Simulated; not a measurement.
**Optical spectrum of HfPI (model structure), level by level**

Aim: to see which settings the spectrum of HfPI (model structure) depends on, and what each costs. The cell was made here by substitution or stacking, whether or not such a phase is known. It was built so: All Br replaced by I and N replaced by P in the R-3m structure of HfBrN.

Method: DFT, PBE, plane-wave PAW, default files, scalar-relativistic, independent-particle optical response without local fields.

## (1) The starting structure

The structure is trigonal, space group R-3m (No. 166). The conventional cell has a = 4.092 Å, b = 4.092 Å, c = 34.282 Å, α = 90.00°, β = 90.00°, γ = 120.00°. Nearest to Hf lie 4 P at 2.41 to 2.43 Å and 3 I at 3.26 Å. Nearest to I lie 3 Hf at 3.26 Å. Nearest to P lie 4 Hf at 2.41 to 2.43 Å. All Br replaced by I and N replaced by P in the R-3m structure of HfBrN. Farther neighbours and most contacts between anions are not listed.

## (2) Relaxation

Spectra hang on bond lengths, so the cell is first brought to its minimum.

This step: DFT, PBE, plane-wave PAW, default files, scalar-relativistic, relaxation.

Contents of input.yaml:

```yaml
crystal:
  lattice:
    - [2.04600265, 1.18126018, 11.42718654]
    - [-2.04600265, 1.18126018, 11.42718654]
    - [0.0, -2.36252036, 11.42718654]
  atoms:
    - { symbol: Hf, position: [0.79076912, 0.79076912, 0.79076912] }
    - { symbol: Hf, position: [0.20923088, 0.20923088, 0.20923088] }
    - { symbol: I, position: [0.60799852, 0.60799852, 0.60799852] }
    - { symbol: I, position: [0.39200148, 0.39200148, 0.39200148] }
    - { symbol: P, position: [0.86176824, 0.86176824, 0.86176824] }
    - { symbol: P, position: [0.13823176, 0.13823176, 0.13823176] }
kpoints:
  mp_grid: { grid: [6, 6, 6] }
scf:
  occupations: { method: fermi_dirac, width: 0.05 }
hamiltonian:
  xc: pbe
  pseudopotentials: { kind: paw }
output:
  forces: true
  stress: true
relax:
  f_tol: 0.02
  max_steps: 50
  cell: {}
```

Started as:

```
$ dft run input.yaml --threads 2 --pin off --max-ram 5120MiB --backend cpu --events-out ev --progress --plain --runs-dir out
```

Numbers of over 12 decimals in the logs are rounded to 6 here.

The program printed:

```text
[...]
- [2.101134, 1.213090, 11.940176]
    - [-2.101134, 1.213090, 11.940176]
    - [0, -2.426180, 11.940176]
  atoms:
    - { symbol: Hf, position: [0.785017, 0.785017, 0.785017] }
    - { symbol: Hf, position: [0.214983, 0.214983, 0.214983] }
    - { symbol: I, position: [0.604975, 0.604975, 0.604975] }
    - { symbol: I, position: [0.395025, 0.395025, 0.395025] }
    - { symbol: P, position: [0.859122, 0.859122, 0.859122] }
    - { symbol: P, position: [0.140878, 0.140878, 0.140878] }
[key lines of the parts left out:]
SCF converged after 10 iterations
Free energy (F): -47984.685007 eV
Fermi energy:    8.975187 eV
P = ⅓ Tr σ = -0.0268 GPa (-0.268 kbar)
```

Elapsed: 54 s, on 2 threads of Arm Neoverse V2, shared host; peak memory 0.64 GiB; 1.8 min of CPU time.

The steps of the relaxation:

```tsv
step	energy less that of the first step (eV)	largest force component (eV/Å)	pressure (GPa)	volume (Å³)
1	0.0000	3.0653	9.79	165.71
2	-1.0391	0.2011	0.30	182.53
3	-1.0527	0.1092	0.02	182.10
4	-1.0688	0.0765	-0.41	180.15
5	-1.0723	0.0431	-0.21	181.54
6	-1.0742	0.0151	-0.03	182.60
7*	-1.0773	0.0151	-0.03	182.60
```

Relaxation steps marked * repeat the geometry before them on a plane-wave basis chosen anew for their cell, so energy and pressure can jump there.

The run keeps the 12 symmetry operations that it works with, so distortions that break them were not tested.

```tsv
conventional cell, symmetrised	before	after	change
a (Å)	4.092	4.202	+2.7 %
b (Å)	4.092	4.202	+2.7 %
c (Å)	34.282	35.821	+4.5 %
volume (Å³/atom)	27.62	30.43	+10.2 %
```

The atoms that moved most (Å, as changes of fractional coordinates times the final cell):

```tsv
atom	dx	dy	dz	length
Hf1	0.000	0.000	-0.206	0.206
Hf2	0.000	0.000	0.206	0.206
I3	0.000	0.000	-0.108	0.108
I4	0.000	0.000	0.108	0.108
P6	0.000	0.000	0.095	0.095
P5	0.000	0.000	-0.095	0.095
```

Final coordinates:

```cif
data_structure
_symmetry_space_group_name_H-M 'P 1'
_symmetry_Int_Tables_number 1
_cell_length_a 12.1842
_cell_length_b 12.1842
_cell_length_c 12.1842
_cell_angle_alpha 19.860
_cell_angle_beta 19.860
_cell_angle_gamma 19.860
_cell_volume 182.60
loop_
_atom_site_label
_atom_site_type_symbol
_atom_site_fract_x
_atom_site_fract_y
_atom_site_fract_z
_atom_site_occupancy
Hf1 Hf 0.78502 0.78502 0.78502 1
Hf2 Hf 0.21498 0.21498 0.21498 1
I3 I 0.60498 0.60498 0.60498 1
I4 I 0.39502 0.39502 0.39502 1
P5 P 0.85912 0.85912 0.85912 1
P6 P 0.14088 0.14088 0.14088 1
```

The relaxation ends with a largest force component of 0.015 eV/Å and a pressure of -0.03 GPa.

## (3) Spectrum

The spectrum is a sum over vertical transitions between filled and empty bands at the fixed density, so many empty bands are needed.

This step: DFT, PBE, plane-wave PAW, default files, scalar-relativistic, independent-particle optical response without local fields.

Contents of input.yaml:

```yaml
crystal:
  lattice:
    - [2.1011338118, 1.2130901719, 11.9401764328]
    - [-2.1011338118, 1.2130901719, 11.9401764328]
    - [0.0, -2.4261803437, 11.9401764328]
  atoms:
    - { symbol: Hf, position: [0.7850173608, 0.7850173608, 0.7850173608] }
    - { symbol: Hf, position: [0.2149826392, 0.2149826392, 0.2149826392] }
    - { symbol: I, position: [0.6049754924, 0.6049754924, 0.6049754924] }
    - { symbol: I, position: [0.3950245076, 0.3950245076, 0.3950245076] }
    - { symbol: P, position: [0.8591219074, 0.8591219074, 0.8591219074] }
    - { symbol: P, position: [0.1408780926, 0.1408780926, 0.1408780926] }
kpoints:
  mp_grid: { grid: [6, 6, 6] }
scf:
  occupations: { method: fixed }
hamiltonian:
  xc: pbe
  pseudopotentials: { kind: paw }
output:
  optics:
    e_range: [0, 40]
    de: 0.05
    sigma: 0.2
    nscf_kmesh: { grid: [7, 7, 7] }
    bands: auto
```

The program printed:

```text
[...]
Crystal: 6 atoms, lattice volume = 182.603 Å³
Basis set: ecut = 420 eV, 3543 PW (Γ), FFT grids on a1−a3, a2−a3, a3
Bands: 58, of which v1, the nominal top of the filled ones, is band 48 counted from 1 (47 counted from 0)
[...]
k-points: 32 of 216
[...]
SCF 1 converged in 12 iterations: F = -47984.685019 eV  dr2 = 7.82e-12
[...]
SCF converged after 12 iterations
Free energy (F): -47984.685019 eV
[...]
Fermi energy:    8.524989 eV
[...]
(head of the table of spectra)
# eps_inf(xx yy zz) = 11.954330 11.954330 8.922465
# eps_inf_bands = all
# eps_inf_summed_bands(xx yy zz) = 11.939953 11.939953 8.907970
# eps_inf_completed(xx yy zz) = 11.954330 11.954330 8.922465
# k_sum = mesh_cells
# eps2_relative_error = 0.0013
# eps_inf_relative_error = 0.0037
# f_sum_n_eff(xx yy zz) = 71.409709 71.409709 71.372343 of n_electrons = 96.000000
# f_sum_n_eff_momentum_only(xx yy zz) = 45.644071 45.644071 45.638517
# n_bands = 214
# n_bands_set_by = photon_energy
# valid_up_to_ev = 44.250186
# evaluated_top_ev = 110.600000
# all_electron_strengths = true
# band_completion = completed
# lanczos_steps = 5
# wanted_up_to_ev = 35.827554
# change_inside_cells = 0.0002 (estimated)
```

Run time: 8.3 min. Hardware: 2 threads; peak memory 3.4 GiB.

Numbers from this step:

```
electronic dielectric constant ε∞, mean over x, y and z (by symmetry where fewer were run)                                                          : 10.94
absorption onset, first axis (α over 10⁴ cm⁻¹, or the direct gap if that lies higher)                                                               : 1.140 eV
main peak of Im epsilon, first axis                                                                                                                 : 2.377 eV
centre of weight of the strongest loss peak in the window                                                                                           : 17.29 eV
photocurrent from vertical transitions in a film 500 nm thick on a perfect mirror (two passes), AM1.5G, no front reflection, all carriers collected : 42.90 mA/cm²
least direct gap on the mesh                                                                                                                        : 1.140 eV
bands summed                                                                                                                                        : 214
spectra valid up to                                                                                                                                 : 44.25 eV
program's estimate of the k-sum error in Im epsilon                                                                                                 : 0.13 %
electrons in the f-sum                                                                                                                              : 71.41
```

The Im ε has structure finer than the step of the table below, so its rows give means over 1 eV, whole bins alone (the curve runs from 0 to 40 eV). Peaks (eV: height): E ∥ x or y 2.4: 22.3, 6.1: 8.76; E ∥ z 2.6: 9.10, 4.4: 14.3, 6.4: 11.3, 9.5: 3.47.

Table of Im ε by photon energy; means over each step:

```tsv
photon energy (eV)	E ∥ x or y	E ∥ z
1	2.01	0.159
2	11.1	3.55
3	8.76	6.67
4	7.74	9.11
5	7.16	10.00
6	7.48	7.78
7	5.23	7.55
8	3.82	2.35
9	3.36	3.08
10	3.03	2.75
11	2.11	2.25
12	1.47	1.64
13	1.00	0.930
14	0.823	0.779
15	0.569	0.597
16	0.466	0.529
17	0.334	0.343
18	0.271	0.244
19	0.231	0.194
20	0.183	0.159
21	0.158	0.133
22	0.136	0.112
23	0.115	0.0871
24	0.114	0.0901
25	0.109	0.0909
26	0.0962	0.100
27	0.0886	0.0975
28	0.0710	0.0824
29	0.0614	0.0613
30	0.0538	0.0527
31	0.0496	0.0473
32	0.420	0.285
33	0.984	1.08
34	0.443	0.620
35	0.669	0.758
36	0.247	0.185
37	0.187	0.121
38	0.193	0.177
39	0.144	0.174
```

## (4) Norm-conserving files

Norm-conserving potentials need a higher cutoff and treat the core region otherwise than PAW, so they check the potentials.

This step: DFT, PBE, plane waves, norm-conserving files, scalar-relativistic, independent-particle optical response without local fields.

input.yaml: that of step 3 with these lines changed.

```diff
@@ -18,3 +18,3 @@
   xc: pbe
-  pseudopotentials: { kind: paw }
+  pseudopotentials: { kind: nc }
 output:
```

The program printed:

```text
[...]
Crystal: 6 atoms, lattice volume = 182.603 Å³
Basis set: ecut = 952.398519 eV, 12193 PW (Γ), FFT grids on a1−a3, a2−a3, a3
Bands: 30, of which v1, the nominal top of the filled ones, is band 24 counted from 1 (23 counted from 0)
[...]
k-points: 32 of 216
[...]
SCF 1 converged in 10 iterations: F = -4155.669802 eV  dr2 = 2.91e-8
[...]
SCF converged after 10 iterations
Free energy (F): -4155.669802 eV
[...]
Fermi energy:    6.341237 eV
[...]
(head of the table of spectra)
# eps_inf(xx yy zz) = 11.821498 11.821498 8.855201
# eps_inf_bands = all
# eps_inf_summed_bands(xx yy zz) = 11.812787 11.812787 8.846333
# eps_inf_completed(xx yy zz) = 11.821498 11.821498 8.855201
# k_sum = mesh_cells
# eps2_relative_error = 0.0016
# eps_inf_relative_error = 0.0037
# f_sum_n_eff(xx yy zz) = 46.834987 46.834987 46.771686 of n_electrons = 48.000000
# f_sum_n_eff_momentum_only(xx yy zz) = 43.160546 43.160546 43.116254
# n_bands = 120
# n_bands_set_by = photon_energy
# valid_up_to_ev = 29.621138
# evaluated_top_ev = 94.500000
# band_completion = completed
# lanczos_steps = 10
# wanted_up_to_ev = 25.333907
# change_inside_cells = 0.0001 (estimated)
```

The job ended after 7 min (2 threads; peak memory 3.3 GiB).

This step gave:

```
electronic dielectric constant ε∞, mean over x, y and z (by symmetry where fewer were run)                                                          : 10.83
absorption onset, first axis (α over 10⁴ cm⁻¹, or the direct gap if that lies higher)                                                               : 1.155 eV
main peak of Im epsilon, first axis                                                                                                                 : 2.386 eV
centre of weight of the strongest loss peak in the window                                                                                           : 17.36 eV
photocurrent from vertical transitions in a film 500 nm thick on a perfect mirror (two passes), AM1.5G, no front reflection, all carriers collected : 42.16 mA/cm²
least direct gap on the mesh                                                                                                                        : 1.155 eV
bands summed                                                                                                                                        : 120
spectra valid up to                                                                                                                                 : 29.62 eV
program's estimate of the k-sum error in Im epsilon                                                                                                 : 0.16 %
electrons in the f-sum                                                                                                                              : 46.83
```

The runs together, line E ∥ x or y. Im ε, E ∥ x or y against photon energy; read off at these points:

```tsv
photon energy (eV)	base run	norm-conserving files
0.0	0	0
1.0	0.853	0.718
2.0	7.60	7.21
2.4	22.3	22.1
3.0	6.25	6.26
3.7	8.37	8.39
4.0	7.40	7.53
5.0	7.41	7.44
6.0	8.23	8.29
7.0	4.79	4.83
8.0	3.83	3.85
9.0	3.29	3.32
10.0	2.89	2.95
11.0	2.20	2.26
12.0	1.45	1.49
13.0	0.996	1.04
14.0	0.801	0.665
15.0	0.531	0.486
16.0	0.480	0.352
17.0	0.322	0.288
18.0	0.268	0.261
19.0	0.230	0.214
20.0	0.179	0.164
21.0	0.156	0.142
22.0	0.135	0.116
23.0	0.115	0.104
24.0	0.118	0.105
25.0	0.109	0.101
26.0	0.0963	0.0884
27.0	0.0916	-
28.0	0.0695	-
29.0	0.0612	-
30.0	0.0531	-
31.0	0.0487	-
32.0	0.395	-
33.0	1.22	-
34.0	0.393	-
35.0	0.681	-
36.0	0.211	-
37.0	0.214	-
38.0	0.227	-
39.0	0.151	-
40.0	0.180	-
```

ε∞ goes from 10.9 to 10.8, the least direct gap goes from 1.14 to 1.16 eV, the onset goes from 1.14 to 1.16 eV and the main peak goes from 2.38 to 2.39 eV, at about the same cost.

## (5) Scissors of 0.5 eV

A scissors shift moves all empty bands up rigidly, as a cheap stand-in for the quasiparticle correction.

This step: DFT, PBE, plane-wave PAW, default files, scalar-relativistic, independent-particle optical response without local fields.

input.yaml: that of step 4 with these lines changed.

```diff
@@ -18,3 +18,3 @@
   xc: pbe
-  pseudopotentials: { kind: nc }
+  pseudopotentials: { kind: paw }
 output:
@@ -24,2 +24,3 @@
     sigma: 0.2
+    scissors: 0.5
     nscf_kmesh: { grid: [7, 7, 7] }
```

The program printed:

```text
[...]
Crystal: 6 atoms, lattice volume = 182.603 Å³
Basis set: ecut = 420 eV, 3543 PW (Γ), FFT grids on a1−a3, a2−a3, a3
Bands: 58, of which v1, the nominal top of the filled ones, is band 48 counted from 1 (47 counted from 0)
[...]
k-points: 32 of 216
[...]
SCF 1 converged in 12 iterations: F = -47984.685019 eV  dr2 = 7.82e-12
[...]
SCF converged after 12 iterations
Free energy (F): -47984.685019 eV
[...]
Fermi energy:    8.524989 eV
[...]
(head of the table of spectra)
# eps_inf(xx yy zz) = 10.368784 10.368784 8.052210
# eps_inf_bands = all
# eps_inf_summed_bands(xx yy zz) = 10.354475 10.354475 8.037785
# eps_inf_completed(xx yy zz) = 10.368784 10.368784 8.052210
# k_sum = mesh_cells
# eps2_relative_error = 0.0013
# eps_inf_relative_error = 0.0037
# f_sum_n_eff(xx yy zz) = 71.409709 71.409709 71.372343 of n_electrons = 96.000000
# f_sum_n_eff_momentum_only(xx yy zz) = 45.644071 45.644071 45.638517
# n_bands = 214
# n_bands_set_by = photon_energy
# valid_up_to_ev = 44.750186
# evaluated_top_ev = 111.100000
# all_electron_strengths = true
# band_completion = completed
# lanczos_steps = 5
# wanted_up_to_ev = 35.827554
# change_inside_cells = 0.0002 (estimated)
```

Wall time 8 min (2 threads); peak memory 3.4 GiB.

This step gave:

```
electronic dielectric constant ε∞, mean over x, y and z (by symmetry where fewer were run)                                                          : 9.597
absorption onset, first axis (α over 10⁴ cm⁻¹, or the direct gap if that lies higher)                                                               : 1.640 eV
main peak of Im epsilon, first axis                                                                                                                 : 2.877 eV
centre of weight of the strongest loss peak in the window                                                                                           : 18.05 eV
photocurrent from vertical transitions in a film 500 nm thick on a perfect mirror (two passes), AM1.5G, no front reflection, all carriers collected : 24.37 mA/cm²
least direct gap on the mesh                                                                                                                        : 1.640 eV
bands summed                                                                                                                                        : 214
spectra valid up to                                                                                                                                 : 44.75 eV
program's estimate of the k-sum error in Im epsilon                                                                                                 : 0.13 %
electrons in the f-sum                                                                                                                              : 71.41
```

[end of part 1 of 2]

[Logs are printed without paths, hosts, clocks, repeated set-up lines and the standing remarks that a program may print on its own settings, such as how far it seeks lower states.]

[Hosts, paths, dates, database ids (printed as entryN), source tags and the programs' standing remarks are cut or masked in the printed files.]
